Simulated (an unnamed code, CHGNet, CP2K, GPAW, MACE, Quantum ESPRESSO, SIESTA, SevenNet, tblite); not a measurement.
# What went wrong? SIESTA on NaH9C4O7 (P-1) (84 atoms)

Program: SIESTA 5.4.2, a calculation on a cell of 4 Na, 36 H, 16 C and 28 O, 9.69 Å³ an atom.

Input file input.fdf:

```
SystemLabel cell
NumberOfAtoms 84
NumberOfSpecies 4
%block ChemicalSpeciesLabel
  1 11 Na
  2 1 H
  3 6 C
  4 8 O
%endblock ChemicalSpeciesLabel
LatticeConstant 1.0 Ang
%block LatticeVectors
  11.91200 0.00000 0.00000
  -1.13193 6.29098 0.00000
  -0.30376 -2.84790 10.85864
%endblock LatticeVectors
PAO.BasisSize DZP
PAO.EnergyShift 0.01 Ry
XC.Functional GGA
XC.Authors PBE96
MeshCutoff 500 Ry
%block kgrid_Monkhorst_Pack
  1 0 0 0.0
  0 1 0 0.0
  0 0 1 0.0
%endblock kgrid_Monkhorst_Pack
SolutionMethod diagon
OccupationFunction FD
ElectronicTemperature 580 K
SCF.Mixer.Method Pulay
SCF.Mixer.Weight 0.15
SCF.Mixer.History 8
SCF.Mix Hamiltonian
MaxSCFIterations 60
SCF.DM.Tolerance 1e-04
SCF.H.Tolerance 1.0e-3 eV
WriteForces T
Write.HirshfeldPop T
Write.VoronoiPop T
Write.DM F
Write.H F
XML.Write F
AtomicCoordinatesFormat Fractional
%block AtomicCoordinatesAndAtomicSpecies
  0.12875 0.04367 0.42657 1
  0.37194 0.96540 0.57375 1
  0.29622 0.75416 0.99429 2
  0.20428 0.24773 0.00243 2
  0.03735 0.79596 0.13454 2
  0.46353 0.20624 0.86394 2
  0.99209 0.71952 0.92296 2
  0.50765 0.27757 0.07336 2
  0.12509 0.14056 0.68211 2
  0.37419 0.85337 0.31816 2
[... 70 atom lines left out ...]
  0.60973 0.33662 0.34207 4
  0.88734 0.66009 0.65607 4
  0.67475 0.75546 0.51499 4
  0.82390 0.24594 0.48654 4
%endblock AtomicCoordinatesAndAtomicSpecies
```

Run with:

```console
$ OMP_NUM_THREADS=1 mpirun -np 2 siesta < input.fdf > output.txt
```

Log:

```text
Version         : 5.4.2
reinit: System Name:
reinit: System Label: cell
initatom: Reading input for the pseudopotentials and atomic orbitals ----------
Species number:   1 Atomic number:   11 Label: Na
Species number:   2 Atomic number:    1 Label: H
Species number:   3 Atomic number:    6 Label: C
Species number:   4 Atomic number:    8 Label: O
Ground state valence configuration (from tables):   3s01  3p00  3d00  4f00
Ground state valence configuration (from tables):   1s01  2p00  3d00  4f00
Ground state valence configuration (from tables):   2s02  2p02  3d00  4f00
Ground state valence configuration (from tables):   2s02  2p04  3d00  4f00
---- Processing specs for species: Na
GGA--PBE XC_GGA_X_PBE--XC_GGA_C_PBE pb
Semicore shell(s) with  8 electrons included in the valence for Na
---- Processing specs for species: H
GGA--PBE XC_GGA_X_PBE--XC_GGA_C_PBE pb
---- Processing specs for species: C
GGA--PBE XC_GGA_X_PBE--XC_GGA_C_PBE pb
---- Processing specs for species: O
GGA--PBE XC_GGA_X_PBE--XC_GGA_C_PBE pb
Semicore shell(s): 2s 2p
Fallback to non-perturbative polarization scheme for Na
Please see the manual if this is not desired in principle
Na pseudopotential only contains V_ls up to l=1 -- lmxkb reset.
H pseudopotential only contains V_ls up to l=1 -- lmxkb reset.
C pseudopotential only contains V_ls up to l=1 -- lmxkb reset.
O pseudopotential only contains V_ls up to l=2 -- lmxkb reset.
Using PAO.SplitTailNorm
atom: Called for Na                    (Z =  11)
Maximum radius (at nrval) set to   50.00000 8518
read_vps: Pseudopotential generation method:
read_vps: ONCVPSP-3.Hamann oncvpsp
Valence charge in pseudo generation:    9.00000
xc_check: Exchange-correlation functional:
xc_check: GGA PBE96
xc_check: WARNING: Pseudopotential generated with GGA PBE functional
GGAXC: Unknown author PBE96
GGAXC: Unknown author PBE96
Stopping Program from Node:    0
Stopping Program from Node:    0
```

Elapsed: 0.57 s, on 2 MPI ranks of Arm Neoverse V2, shared host; peak memory 0.26 GiB.

Banners, paths, timers and routine set-up lines are dropped from the logs unmarked, and long logs keep their key lines alone; longer cuts are marked.

**Question.** Which part of the input is at fault, and how is it mended?

An unknown functional: functional PBE96.

The program stopped at the start.

[Also dropped from logs without a mark: logging warnings of Python, and SIESTA's first energy breakdown and zero terms.]

[Logs are printed without paths, hosts, clocks, repeated set-up lines and the standing remarks that a program may print on its own settings, such as how far it seeks lower states.]

[Hosts, paths, dates, database ids (printed as entryN), source tags and the programs' standing remarks are cut or masked in the printed files.]

[This study's Quantum ESPRESSO runs used version 7.5.]
